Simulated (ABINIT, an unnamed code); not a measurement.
# CsI (Pm-3m): Bethe-Salpeter spectra with ABINIT, part 2 of 3

Aim: the absorption spectrum of CsI (Pm-3m) with electron-hole interaction, and what each part of the kernel does.

ABINIT 10.8.3.22 (patched build) and the unnamed code; LDA and many-body steps on it, plane waves. Known limits of the many-body steps: not at the basis limit; no spin-orbit coupling; coarse k mesh; bindings not settled in the k mesh.

So far. Step 4 (Self-energy, 2×2×2 mesh, 54 bands, screening to 98 eV): The gap on the mesh goes from 3.52 eV to 5.31 eV, a correction of +1.79 eV. Step 5 (Excitons): The lowest state lies at 4.427 eV, 0.972 eV under the direct gap.

### 6. Triplet (no exchange term)

Level of this step: Bethe-Salpeter equation on LDA with a scissors shift, plane waves, norm-conserving pseudopotentials (ABINIT).

Input file run.abi:

```
acell 3*1.0 Angstrom
rprim 
  4.566700000000 0.000000000000 0.000000000000
  0.000000000000 4.566700000000 0.000000000000
  0.000000000000 0.000000000000 4.566700000000
ntypat 2
znucl 55 53
natom 2
typat 1 2
xred 
  0.000000000000 0.000000000000 0.000000000000
  0.500000000000 0.500000000000 0.500000000000
pp_dirpath "pseudos"
pseudos "Cs.upf, I.upf"
ecut 31
ngkpt 2 2 2
nshiftk 1
shiftk 0 0 0
kptopt 1
chksymbreak 0
istwfk *1
occopt 1
irdwfk 1
optdriver 99
bs_calctype 1
mbpt_sciss 1.787 eV
bs_loband 6
nband 12
bs_exchange_term 0
bs_coulomb_term 11
bs_coupling 0
bs_algorithm 1
bs_freq_mesh 0 9 0.05 eV
zcut 0.15 eV
ecuteps 3.6
ecutwfn 15.5
inclvkb 2
irdscr 1
indata_prefix "in"
outdata_prefix "out"
tmpdata_prefix "tmp"
```

Run with:

```sh
abinit run.abi > log
```

Numbers of over 12 decimals in the logs are rounded to 6 here.

Log:

```text
.Version 10.8.3.22 of ABINIT. v10.8.2 released Aug 2026.

 Symmetries : space group Pm -3 m (#221); Bravais cP (primitive cubic)
[... echo of the input left out ...]
== DATASET  1 ==================================================================
-   mpi_nproc: 1, omp_nthreads: -1 (-1 if OMP is not activated)

--- !DatasetInfo
iteration_state: {dtset: 1, }
dimensions: {natom: 2, nkpt: 4, mband: 12, nsppol: 1, nspinor: 1, nspden: 1, mpw: 1888, }
cutoff_energies: {ecut:  15.5, pawecutdg:  -1.0, }
electrons: {nelect:   1.60000000E+01, charge:   0.00000000E+00, occopt:   1.00000000E+00, tsmear:   1.00000000E-02, }

 Exciton: Calculation of dielectric properties by solving the Bethe-Salpeter equation
 in frequency domain and reciprocal space on a transitions basis set.
 Based on a program developed by L. Reining, V. Olevano, F. Sottile,
 S. Albrecht, and G. Onida. Incorporated in ABINIT by M. Giantomassi.

.Using double precision arithmetic ; gwpc =  8

[... cell and pseudopotentials left out ...]
--------------------------------------------------------------------------------

 ==== K-mesh for the wavefunctions ====
 Number of points in the irreducible wedge :     4
[... list of points left out ...]
 Together with 48 symmetry operations and time-reversal symmetry
 yields     8 points in the full Brillouin Zone.

 ==== Q-mesh for the screening function ====
 Number of points in the irreducible wedge :     4
[... list of points left out ...]
 Together with 48 symmetry operations and time-reversal symmetry
 yields     8 points in the full Brillouin Zone.

 vcoul_init : cutoff-mode = AUXILIARY_FUNCTION
 q-points for optical limit:   1
     1)      0.000010    0.000020    0.000030
 setmesh: FFT mesh size selected  =    24x   24x   24
[...]
average of density, n =  0.024895
 r_s =    2.1245
 omega_plasma =   15.2199 [eV]

. Writing resonant excitonic Hamiltonian on file out_BSR; file size=   0.00 [Gb].
 Direct diagonalization of the resonant excitonic Hamiltonian, Matrix size= 96
. Using LAPACK sequential version.
 Excitonic eigenvalues in eV up to n=   32
   4.32265   4.32278   4.32284   4.81409   4.81410   4.81414   4.84663   4.87849
   4.87853   4.87858   4.88724   4.88740   5.52864   5.52897   5.52912   5.64187
   5.64410   5.64484   5.67697   5.67719   5.67814   6.11861   6.11870   6.11880
   6.18389   6.18397   6.18409   6.35912   6.35946   6.35965   6.46546   6.46549

 First excitonic eigenvalue=    4.32 [eV]
 Last  excitonic eigenvalue=    9.95 [eV]

 GW  direct gap       5.40  0.00 [eV]
 EXC direct gap       4.32  0.00 [eV]
 EXC binding energy   1.08  0.00 [eV]

 Excitonic eigenvalues up to the GW energy gap [eV]
  1 (  4.32  0.00)
  2 (  4.32  0.00)
  3 (  4.32  0.00)
[...]
11 (  4.89  0.00)
 12 (  4.89  0.00)

 Macroscopic dielectric function:
 omega [eV] <KS_RPA_nlf>  <GW_RPA_nlf>  <BSE>
   0.0000   4.0125   0.0000   3.2142   0.0000   3.9860   0.0000
   0.0500   4.0129   0.0020   3.2143   0.0007   3.9863   0.0018
   0.1000   4.0139   0.0040   3.2147   0.0015   3.9872   0.0037
[...]
0.4000   4.0341   0.0164   3.2221   0.0060   4.0055   0.0148
   0.4500   4.0398   0.0185   3.2242   0.0067   4.0108   0.0167

 Writing KS-RPA macroscopic dielectric function without local fields to file: out_RPA_NLF_MDF
 Writing GW-RPA macroscopic dielectric function without local fields to file: out_GW_NLF_MDF
 Writing EXC Macroscopic dielectric function to file: out_EXC_MDF

== END DATASET(S) ==============================================================
================================================================================

 -outvars: echo values of variables after computation  --------
           etotal      0.0000000000E+00
            nband          12
             nkpt           4
          spgroup         221
 [... the other variables as echoed above ...]

 Calculation completed.
```

The lowest triplet lies at 4.323 eV; without spin-orbit coupling triplets are dark, so no spectrum is read.

### 7. Beyond Tamm-Dancoff

Edit run.abi of step 6 so:

```diff
@@ -28,5 +28,5 @@
 nband 12
-bs_exchange_term 0
+bs_exchange_term 1
 bs_coulomb_term 11
-bs_coupling 0
+bs_coupling 1
 bs_algorithm 1
```

Run with:

```sh
abinit run.abi > log
```

Log:

```text
.Version 10.8.3.22 of ABINIT. v10.8.2 released Aug 2026.

 Symmetries : space group Pm -3 m (#221); Bravais cP (primitive cubic)
[... echo of the input left out ...]
== DATASET  1 ==================================================================
-   mpi_nproc: 1, omp_nthreads: -1 (-1 if OMP is not activated)

--- !DatasetInfo
iteration_state: {dtset: 1, }
dimensions: {natom: 2, nkpt: 4, mband: 12, nsppol: 1, nspinor: 1, nspden: 1, mpw: 1888, }
cutoff_energies: {ecut:  15.5, pawecutdg:  -1.0, }
electrons: {nelect:   1.60000000E+01, charge:   0.00000000E+00, occopt:   1.00000000E+00, tsmear:   1.00000000E-02, }

 Exciton: Calculation of dielectric properties by solving the Bethe-Salpeter equation
 in frequency domain and reciprocal space on a transitions basis set.
 Based on a program developed by L. Reining, V. Olevano, F. Sottile,
 S. Albrecht, and G. Onida. Incorporated in ABINIT by M. Giantomassi.

.Using double precision arithmetic ; gwpc =  8

[... cell and pseudopotentials left out ...]
--------------------------------------------------------------------------------

 ==== K-mesh for the wavefunctions ====
 Number of points in the irreducible wedge :     4
[... list of points left out ...]
 Together with 48 symmetry operations and time-reversal symmetry
 yields     8 points in the full Brillouin Zone.

 ==== Q-mesh for the screening function ====
 Number of points in the irreducible wedge :     4
[... list of points left out ...]
 Together with 48 symmetry operations and time-reversal symmetry
 yields     8 points in the full Brillouin Zone.

 vcoul_init : cutoff-mode = AUXILIARY_FUNCTION
 q-points for optical limit:   1
     1)      0.000010    0.000020    0.000030
 setmesh: FFT mesh size selected  =    24x   24x   24
[...]
q = (  0.000000  0.000000  1.373477) [r.l.u.]
 q = (  1.373477  0.000000  0.000000) [r.l.u.]
 q = (  0.000000  1.373477  0.000000) [r.l.u.]
 q = (  0.000000  0.000000  1.373477) [r.l.u.]
 Number of electrons calculated from density =   15.9998; Expected =   16.0000
 average of density, n =  0.024895
 r_s =    2.1245
 omega_plasma =   15.2199 [eV]

. Writing resonant excitonic Hamiltonian on file out_BSR; file size=   0.00 [Gb].
. Writing coupling excitonic Hamiltonian on file out_BSC; file size=   0.00 [Gb].
. Direct diagonalization of the full excitonic Hamiltonian, Matrix size= 192
. Using LAPACK sequential version to solve FHv = ev with H positive definite.
 First excitonic eigenvalue:    4.43 [eV].
 Last  excitonic eigenvalue:   10.22 [eV].

 GW  direct gap       5.40  0.00 [eV]
 EXC direct gap       4.43  0.00 [eV]
 EXC binding energy   0.97  0.00 [eV]

 Excitonic eigenvalues up to the GW energy gap [eV]
 97 (  4.43  0.00)
 98 (  4.43  0.00)
 99 (  4.43  0.00)
[...]
107 (  4.94  0.00)
108 (  4.94  0.00)

 Macroscopic dielectric function:
 omega [eV] <KS_RPA_nlf>  <GW_RPA_nlf>  <BSE>
   0.0000   4.0125   0.0000   3.2142   0.0000   3.5186   0.0000
   0.0500   4.0129   0.0020   3.2143   0.0007   3.5188   0.0013
   0.1000   4.0139   0.0040   3.2147   0.0015   3.5195   0.0027
[...]
0.4000   4.0341   0.0164   3.2221   0.0060   3.5330   0.0109
   0.4500   4.0398   0.0185   3.2242   0.0067   3.5369   0.0123

 Writing KS-RPA macroscopic dielectric function without local fields to file: out_RPA_NLF_MDF
 Writing GW-RPA macroscopic dielectric function without local fields to file: out_GW_NLF_MDF
 Writing EXC Macroscopic dielectric function to file: out_EXC_MDF

== END DATASET(S) ==============================================================
================================================================================

 -outvars: echo values of variables after computation  --------
           etotal      0.0000000000E+00
            nband          12
             nkpt           4
          spgroup         221
 [... the other variables as echoed above ...]

 Calculation completed.
```

Numbers from this step:

```yaml
direct_gap_of_the_transition_levels: 5.399 eV
transitions_in_the_window: 96
lowest_state: 4.43 eV
binding_of_the_lowest_state_below_the_direct_gap: 0.9692 eV
coulomb_term_of_one_mesh_cell: 1.067 eV
```

The binding is 0.91 times the screened Coulomb term of one mesh cell (1.07 eV), so it is not shown settled.

The lowest state lies at 4.430 eV, 0.969 eV under the direct gap.

### 8. RPA with local fields (no direct term)

Edit run.abi of step 7 so:

```diff
@@ -27,8 +27,8 @@
 bs_loband 6
-nband 12
+nband 15
 bs_exchange_term 1
-bs_coulomb_term 11
-bs_coupling 1
-bs_algorithm 1
-bs_freq_mesh 0 9 0.05 eV
+bs_coulomb_term 0
+bs_coupling 0
+bs_algorithm 2
+bs_freq_mesh 0 11 0.1 eV
 zcut 0.15 eV
@@ -38,2 +38,4 @@
 irdscr 1
+bs_haydock_niter 300
+bs_haydock_tol -0.02 0
 indata_prefix "in"
```

Run with:

```sh
abinit run.abi > log
```

Log:

```text
.Version 10.8.3.22 of ABINIT. v10.8.2 released Aug 2026.

 Symmetries : space group Pm -3 m (#221); Bravais cP (primitive cubic)
[... echo of the input left out ...]
== DATASET  1 ==================================================================
-   mpi_nproc: 1, omp_nthreads: -1 (-1 if OMP is not activated)

--- !DatasetInfo
iteration_state: {dtset: 1, }
dimensions: {natom: 2, nkpt: 4, mband: 15, nsppol: 1, nspinor: 1, nspden: 1, mpw: 1888, }
cutoff_energies: {ecut:  15.5, pawecutdg:  -1.0, }
[...]
0.1000   4.1480   0.0041   3.3262   0.0015   3.1332   0.0012
   0.2000   4.1520   0.0082   3.3277   0.0030   3.1344   0.0025
[...]
0.8000   4.2361   0.0349   3.3583   0.0124   3.1593   0.0101
   0.9000   4.2610   0.0401   3.3671   0.0141   3.1664   0.0114

== END DATASET(S) ==============================================================
================================================================================

 -outvars: echo values of variables after computation  --------
           etotal      0.0000000000E+00
            nband          15
             nkpt           4
          spgroup         221
 [... the other variables as echoed above ...]

 Calculation completed.
```

This step gave:

```yaml
direct_gap_of_the_transition_levels: 5.399 eV
transitions_in_the_window: 168
```

Mean over the three Cartesian directions of q; broadening 0.15 eV; transition window only. Limits: finite bands, cutoff and mesh; no spin-orbit coupling; coarse k mesh. Table of ε₂ by photon energy; read off at these points:

```
photon energy (eV)     BSE  no electron-hole interaction  Kohn-Sham, no shift
              0.00       0                             0                    0
              0.30  0.0037                        0.0045               0.0123
              0.60  0.0075                        0.0092               0.0254
              0.90  0.0114                        0.0141               0.0401
              1.20  0.0157                        0.0195               0.0575
              1.50  0.0205                        0.0254               0.0795
              1.80  0.0258                        0.0321                0.109
              2.10  0.0321                        0.0400                0.152
              2.40  0.0395                        0.0495                0.221
              2.70  0.0487                        0.0613                0.349
              2.90  0.0561                        0.0709                0.514
              3.20  0.0701                        0.0891                 1.19
              3.50  0.0892                         0.114                 5.50
              3.80   0.117                         0.151                 4.30
              4.10   0.160                         0.209                 5.12
              4.40   0.236                         0.313                 3.17
              4.70   0.399                         0.538                 11.9
              5.00   0.889                          1.26                 6.40
              5.30    3.86                          5.95                 2.03
              5.40    6.70                          8.46                 1.92
              5.60    4.02                          4.14                 2.68
              5.90    3.11                          5.00                 4.24
              6.20    1.95                          3.26                 3.36
              6.50    6.31                          12.4                 6.84
              6.70    8.43                          10.2                 8.23
              6.80    8.41                          5.94                 12.4
              7.10    2.15                          2.00                 3.71
              7.40    2.47                          2.70                 1.47
              7.70    1.74                          4.47                 2.56
              8.00    2.28                          3.35                 1.79
              8.20    2.67                          5.76                 1.92
              8.50    3.54                          8.70                 1.03
              8.80    9.34                          6.05                0.377
              8.90    13.2                          3.48                0.311
              9.10    5.12                          1.70                0.238
              9.40    1.99                          1.80                0.197
              9.70    4.05                          2.54                0.223
             10.00    1.82                          2.00                0.461
             10.30    4.26                         0.969                 2.00
             10.50    7.85                         0.467                 1.00
             10.60    4.58                         0.369                0.565
             10.90    1.05                         0.237                0.187
```

### 9. Dielectric constant by perturbation theory

This step: unnamed code; DFT, LDA, linear response to an electric field, plane waves, PAW.

ε∞ sets how strongly the crystal screens. Perturbation theory gives it with local fields and without a sum over empty bands.

Input file input.yaml:

```yaml
crystal:
  lattice:
    - [4.5667, 0.0, 0.0]
    - [0.0, 4.5667, 0.0]
    - [0.0, 0.0, 4.5667]
  atoms:
    - { symbol: Cs, position: [0.0, 0.0, 0.0] }
    - { symbol: I, position: [0.5, 0.5, 0.5] }
kpoints:
  mp_grid: { grid: [6, 6, 6] }
hamiltonian:
  xc: lda
scf:
  occupations: { method: fixed }
dielectric: {}
```

Run with:

```sh
dft run input.yaml --threads 1 --pin off --max-ram 1382MiB --backend cpu --events-out ev --progress --plain --runs-dir out
```

Log:

```text
Engine: dft, aarch64-unknown-linux-gnu
Pseudopotentials: kind: paw
Pseudopotential: Cs, paw, valence charge 9, recommended cutoff 420 eV (normal), Cs.paw
Pseudopotential: I, paw, valence charge 17, recommended cutoff 420 eV (normal), I.paw
Functional definition: SPW92
  exchange = slater_x
  correlation = pw_c
Crystal: 2 atoms, lattice volume = 95.237 Å³
[...]
site 0:
         1.31865    0.00000    0.00000
        -0.00000    1.31865    0.00000
         0.00000    0.00000    1.31865
    site 1:
        -1.31865   -0.00000    0.00000
         0.00000   -1.31865    0.00000
         0.00000    0.00000   -1.31865
  Z* charge neutrality: 3.692e-3 e pre-enforcement
  solved inside a basis spanned on kpoints, on 6×6×6 k-points, its susceptibility summed on 10×10×10: ε∞ is read to err by 8.5e-3, Z* by 2.0e-2 e (field_mesh: kpoints solves on kpoints); Z* is corrected for what the basis lacks
[key lines of the parts left out:]
SCF converged after 8 iterations
Free energy (F): -12863.855260 eV
Fermi energy:    3.698263 eV
```

Run time: 25 s. Hardware: 1 thread; peak memory 0.56 GiB.

The field response gives a mean ε∞ of 3.42, which the model screening below takes as its input.

### 10. Model screening

This step: ABINIT 10.8.3.22 (patched build); Bethe-Salpeter equation on LDA with a scissors shift, plane waves, norm-conserving pseudopotentials.

Edit run.abi of step 8 so:

```diff
@@ -29,3 +29,3 @@
 bs_exchange_term 1
-bs_coulomb_term 0
+bs_coulomb_term 21
 bs_coupling 0
@@ -37,3 +37,4 @@
 inclvkb 2
-irdscr 1
+mdf_epsinf 3.42
+irdden 1
 bs_haydock_niter 300
```

Run with:

```sh
abinit run.abi > log
```

Log:

```text
.Version 10.8.3.22 of ABINIT. v10.8.2 released Aug 2026.

 Symmetries : space group Pm -3 m (#221); Bravais cP (primitive cubic)
[... echo of the input left out ...]
== DATASET  1 ==================================================================
-   mpi_nproc: 1, omp_nthreads: -1 (-1 if OMP is not activated)

--- !DatasetInfo
iteration_state: {dtset: 1, }
dimensions: {natom: 2, nkpt: 4, mband: 15, nsppol: 1, nspinor: 1, nspden: 1, mpw: 1888, }
cutoff_energies: {ecut:  15.5, pawecutdg:  -1.0, }
[...]
0.1000   4.1480   0.0041   3.3262   0.0015   3.8116   0.0029
   0.2000   4.1520   0.0082   3.3277   0.0030   3.8145   0.0058
[...]
0.8000   4.2361   0.0349   3.3583   0.0124   3.8741   0.0246
   0.9000   4.2610   0.0401   3.3671   0.0141   3.8916   0.0280

== END DATASET(S) ==============================================================
================================================================================

 -outvars: echo values of variables after computation  --------
           etotal      0.0000000000E+00
            nband          15
             nkpt           4
          spgroup         221
 [... the other variables as echoed above ...]

 Calculation completed.
```

Numbers from this step:

| Item | Value |
| --- | --- |
| direct gap of the transition levels | 5.399 eV |
| transitions in the window | 168 |
| Coulomb term of one mesh cell | 1.308 eV |

### 11. Empty states on the mesh, 4×4×4 mesh, 22 bands

This step: DFT, LDA, plane waves, norm-conserving pseudopotentials.

Input file run.abi:

```
acell 3*1.0 Angstrom
rprim 
  4.566700000000 0.000000000000 0.000000000000
  0.000000000000 4.566700000000 0.000000000000
  0.000000000000 0.000000000000 4.566700000000
ntypat 2
znucl 55 53
natom 2
typat 1 2
xred 
  0.000000000000 0.000000000000 0.000000000000
  0.500000000000 0.500000000000 0.500000000000
pp_dirpath "pseudos"
pseudos "Cs.upf, I.upf"
ecut 31
ngkpt 4 4 4
nshiftk 1
shiftk 0.11 0.21 0.31
kptopt 3
chksymbreak 0
iscf -2
irdden 1
istwfk *1
nband 22
nbdbuf 4
tolwfr 1e-09
nstep 60
prtvol 0
indata_prefix "in"
outdata_prefix "out"
tmpdata_prefix "tmp"
```

Run with:

```sh
abinit run.abi > log
```

Log:

```text
.Version 10.8.3.22 of ABINIT. v10.8.2 released Aug 2026.

 Symmetries : space group Pm -3 m (#221); Bravais cP (primitive cubic)
[... echo of the input left out ...]
== DATASET  1 ==================================================================
-   mpi_nproc: 1, omp_nthreads: -1 (-1 if OMP is not activated)

--- !DatasetInfo
iteration_state: {dtset: 1, }
dimensions: {natom: 2, nkpt: 64, mband: 22, nsppol: 1, nspinor: 1, nspden: 1, mpw: 5334, }
cutoff_energies: {ecut:  31.0, pawecutdg:  -1.0, }
[...]
-0.70503   -0.35073   -0.21420   -0.21361   -0.21316    0.03586    0.03994    0.04082
   0.18318    0.19502    0.19776    0.32386    0.32561    0.33364    0.40169    0.41456
   0.45874    0.46378    0.47415    0.47461    0.48723    0.49030
 prteigrs : prtvol=0 or 1, do not print more k-points.

== END DATASET(S) ==============================================================
================================================================================

 -outvars: echo values of variables after computation  --------
            nband          22
             nkpt          64
          spgroup         221
 [... the other variables as echoed above ...]

 Calculation completed.
```

Numbers from this step:

| Quantity | Value |
| --- | --- |
| gap | 3.798 eV |
| k of the valence top | 0.0275, -0.4475, -0.4225 |
| k of the conduction bottom | 0.0275, 0.0525, 0.0775 |
| least direct gap | 3.874 eV |
| k points computed | 64 |
| lowest point of the top converged band, above the valence top | 10.05 eV |

On this mesh the gap is 3.798 eV.

[end of part 2 of 3]

[Paths, hosts, dates, memory and timing lines, banners, echoed tables and standing remarks are left out of the program output.]

[Logs are printed without paths, hosts, clocks, repeated set-up lines and the standing remarks that a program may print on its own settings, such as how far it seeks lower states.]

[Runs of the session that timed out or met a known fault of the program may be left out.]

[Hosts, paths, dates, database ids (printed as entryN), source tags and the programs' standing remarks are cut or masked in the printed files.]

[G0W0 gaps are taken among the corrected bands and points alone; a level outside them can change the order at an edge.]

[Where the unnamed code stands beside ABINIT at settings called matched, ABINIT's density can come from a denser mesh and the files from another edition; pairs whose starting gaps differed by over 0.03 eV were left out, so agreement reads better than it is.]
